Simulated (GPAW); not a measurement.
# Angle-resolved view of monolayer T-ZrS2, strain +3 %, part 3 of 3

How far below the vacuum do the levels of monolayer T-ZrS2, strain +3 % lie, and where along the normal do they sit?

GPAW 26.7.0; DFT, PBEsol, PAW datasets of GPAW, plane waves, scalar-relativistic.

So far: The structure; Relaxation; Bands by layer.

## Step 3: Bands by layer (continued)

A(k,E), middle over k along the path and E. Zero: valence-band maximum.

Ten even steps from '_' (0.01 eV⁻¹) to '@' (1.33 eV⁻¹), each cell a mean:
```
..::::::::--==++==--::..__..::--------::..__________........
____................____________........__........__________
--------======::..______________....::--==++******++==------
%%%%@@%%++--::::::::..........::--==**####%%%%@@@@@@@@@@@@%%
----====++++++==--::..........--====::................::----
----::::::----==**####**++**##**--::........____..::--------
________________....::==**++--::::::::::::::::::::....______
________________________..__________________________________
______________________......________________________________
__________........::--::::::--::::......____________________
____......____....::..................::::::::::::::....____
====::............______________..______..........::::--====
::----====--::....______________....::::----------====----::
....::::::----------====++======----====----------::..::....
==------====++******++==--====++**++==::....______....::--==
..................::::------::::......::::..______....::....
__________________________________________....::::....______
____________________________________________________________
____________________________________________________________
____________________________________________________________
____________________________________________________________
____________________________________________________________
```
Columns: k along the path (Å⁻¹) from 0 to 2.65; rows upwards: E (eV) from -7.21 to 4.96.

Peaks of A(k,E) at the labelled points: for each region the eleven nearest the zero at most, each over 6 % of that point's highest, and the highest may be left out; weight and spread sum the levels within three half widths or 0.3 eV, so near peaks share levels. Peaks of the spectral function, the first 40 of 48 rows:

```tsv
point	weight on	E (eV)	A (1/eV)	weight near the peak	rms spread of levels (eV)
K	total	-3.09	4.588	3	0.049
K	total	-1.59	4.043	3	0.103
K	total	2.21	1.747	1	0
K	total	3.19	3.279	2	0
K	top	-3.09	1.322	0.866	0.051
K	top	-1.57	1.216	0.941	0.108
K	top	2.21	0.213	0.118	0
K	top	3.19	0.431	0.261	0
K	middle	-3.11	0.886	0.567	0.044
K	middle	-1.61	1.059	0.681	0.059
K	middle	2.21	0.911	0.523	0
K	middle	3.19	1.84	1.129	0
Γ	total	-3.51	1.81	1	0
Γ	total	-2.73	3.318	2	0
Γ	total	-0.61	1.971	1	0
Γ	total	-0.01	3.416	2	0
Γ	total	1.65	3.308	2	0
Γ	total	2.79	1.738	1	0
Γ	top	-3.51	0.458	0.259	0
Γ	top	-2.73	0.67	0.398	0
Γ	top	-0.61	0.558	0.273	0
Γ	top	-0.01	1.194	0.716	0
Γ	top	1.65	0.34	0.189	0
Γ	top	2.79	0.46	0.273	0
Γ	middle	-3.51	0.701	0.393	0
Γ	middle	-2.73	1.206	0.729	0
Γ	middle	-0.61	0.434	0.241	0
Γ	middle	-0.01	0.303	0.144	0
Γ	middle	1.65	1.766	1.097	0
Γ	middle	2.79	0.333	0.17	0
M	total	-4.13	1.669	1	0
M	total	-2.39	2.738	3	0.251
M	total	-2.01	2.27	3	0.251
M	total	-0.97	3.324	2	0.005
M	total	1.37	1.673	1	0
M	total	3.31	2.749	2	0.085
M	top	-4.13	0.444	0.265	0
M	top	-2.53	0.799	0.879	0.255
M	top	-2.01	0.646	0.879	0.255
M	top	-0.97	1.056	0.64	0.005
```

From the valence-band maximum. The planar mean, electrostatic potential by z:

```tsv
z (Å)	planar mean, electrostatic potential (eV)
0.0	6.57
0.5	6.57
1.0	6.57
1.5	6.57
2.0	6.57
2.5	6.57
3.0	6.57
3.5	6.57
4.0	6.57
4.5	6.56
5.0	6.55
5.5	6.51
6.0	6.29
6.5	5.22
7.0	0.310
7.5	-11.5
8.0	-6.67
8.5	-9.12
9.0	-15.4
9.5	-7.72
10.0	-7.82
10.5	-9.94
11.0	1.67
11.5	5.53
12.0	6.36
12.5	6.52
13.0	6.56
13.5	6.56
14.0	6.57
14.5	6.57
15.0	6.57
15.5	6.57
16.0	6.57
16.5	6.57
17.0	6.57
17.5	6.57
```

The DOS has structure finer than the step of the table below, so its rows give means over 0.5 eV, whole bins alone (the curve runs from -13.5 to 5.69 eV). Peaks (eV: height): -11.11: 8.34, -3.01: 5.69, -2.01: 4.59, -0.91: 4.35, 1.99: 3.09, 3.29: 6.42, 5.09: 3.97.

DOS against E, zero at the valence-band maximum; means over each step:

E (eV), DOS (states/eV/cell) and a bar:
```
    -13.0       0.00 
    -12.5       0.08 #
    -12.0       0.83 ######
    -11.5       2.84 ###################
    -11.0       4.24 ############################
    -10.5       0.01 
    -10.0       0.00 
     -9.5       0.00 
     -9.0       0.00 
     -8.5       0.00 
     -8.0       0.00 
     -7.5       0.00 
     -7.0       0.00 
     -6.5       0.00 
     -6.0       0.00 
     -5.5       0.00 
     -5.0       0.00 
     -4.5       0.01 
     -4.0       0.89 ######
     -3.5       2.27 ###############
     -3.0       4.48 ##############################
     -2.5       3.61 ########################
     -2.0       4.15 ############################
     -1.5       2.29 ###############
     -1.0       3.28 ######################
     -0.5       2.21 ###############
      0.0       0.81 #####
      0.5       0.00 
      1.0       0.02 
      1.5       1.54 ##########
      2.0       2.58 #################
      2.5       1.22 ########
      3.0       3.65 ########################
      3.5       2.97 ####################
      4.0       0.00 
      4.5       1.23 ########
      5.0       3.07 #####################
```

Electrostatic potential energy averaged over the atom's compensation charge by atom:

```tsv
atom	electrostatic potential energy averaged over the atom's compensation charge (eV)
S1	-189
Zr2	-102
S3	-189
```

States with weight above 0.08 nearest the zero at K of the zone, within the window kept, -4.1 to 5.0 eV (levels that the program groups as degenerate share a row):

```tsv
E (eV)	weight, total	weight, top	weight, middle
-3.13	2.00	0.55	0.43
-3.02	1.00	0.32	0.13
-1.60	2.00	0.56	0.63
-1.39	1.00	0.38	0.05
2.20	1.00	0.12	0.52
3.20	2.00	0.26	1.13
```

States with weight above 0.08 nearest the zero at Γ of the zone, within the window kept, -4.1 to 5.0 eV (levels that the program groups as degenerate share a row):

```tsv
E (eV)	weight, total	weight, top	weight, middle
-3.51	1.00	0.26	0.39
-2.72	2.00	0.40	0.73
-0.62	1.00	0.27	0.24
0.00	2.00	0.72	0.14
1.65	2.00	0.19	1.10
2.80	1.00	0.27	0.17
```

States with weight above 0.08 nearest the zero at M of the zone, within the window kept, -4.1 to 5.0 eV (levels that the program groups as degenerate share a row):

```tsv
E (eV)	weight, total	weight, top	weight, middle
-4.12	1.00	0.27	0.25
-2.59	1.00	0.33	0.16
-2.36	1.00	0.26	0.21
-1.98	1.00	0.28	0.30
-0.98	1.00	0.33	0.12
-0.97	1.00	0.31	0.23
1.37	1.00	0.23	0.30
3.22	1.00	0.03	0.82
3.39	1.00	0.06	0.68
```

The largest force component on a free atom is 0.011 eV/Å, so the atoms are at rest for these settings too.

## Step 4: Results

```
ionisation potential          : 6.57 eV
electron affinity (Kohn–Sham) : 5.19 eV
```

**Reading.** The valence top of monolayer T-ZrS2, strain +3 % lies 6.57 eV below the vacuum and the lowest empty level 5.19 eV. The gap on the path is indirect, from Γ to M. The strain counts from the parent's lattice, not from this functional's own. The affinity uses the Kohn–Sham gap, which is too small, so the true affinity is lower and the true ionisation potential usually higher.

What the underlying runs cost (GPAW, PBEsol, ZrS2, 3 atoms, cutoff 420 eV), all on 2 MPI ranks of Intel Xeon at 2.80GHz (Skylake/Cascade Lake), shared host:

| run | k-mesh | wall time |
| --- | --- | --- |
| relaxation | 6×6×1 | 49 s |
| SCF and bands | 12×12×1 | 2.1 min |

[Logs are printed without paths, hosts, clocks, repeated set-up lines and the standing remarks that a program may print on its own settings, such as how far it seeks lower states.]

[Hosts, paths, dates, database ids (printed as entryN), source tags and the programs' standing remarks are cut or masked in the printed files.]

[Maps of the electrostatic potential energy from the unnamed code leave out the sawtooth potential of an applied field or a dipole correction, so their vacuum need not be flat; work functions include it.]
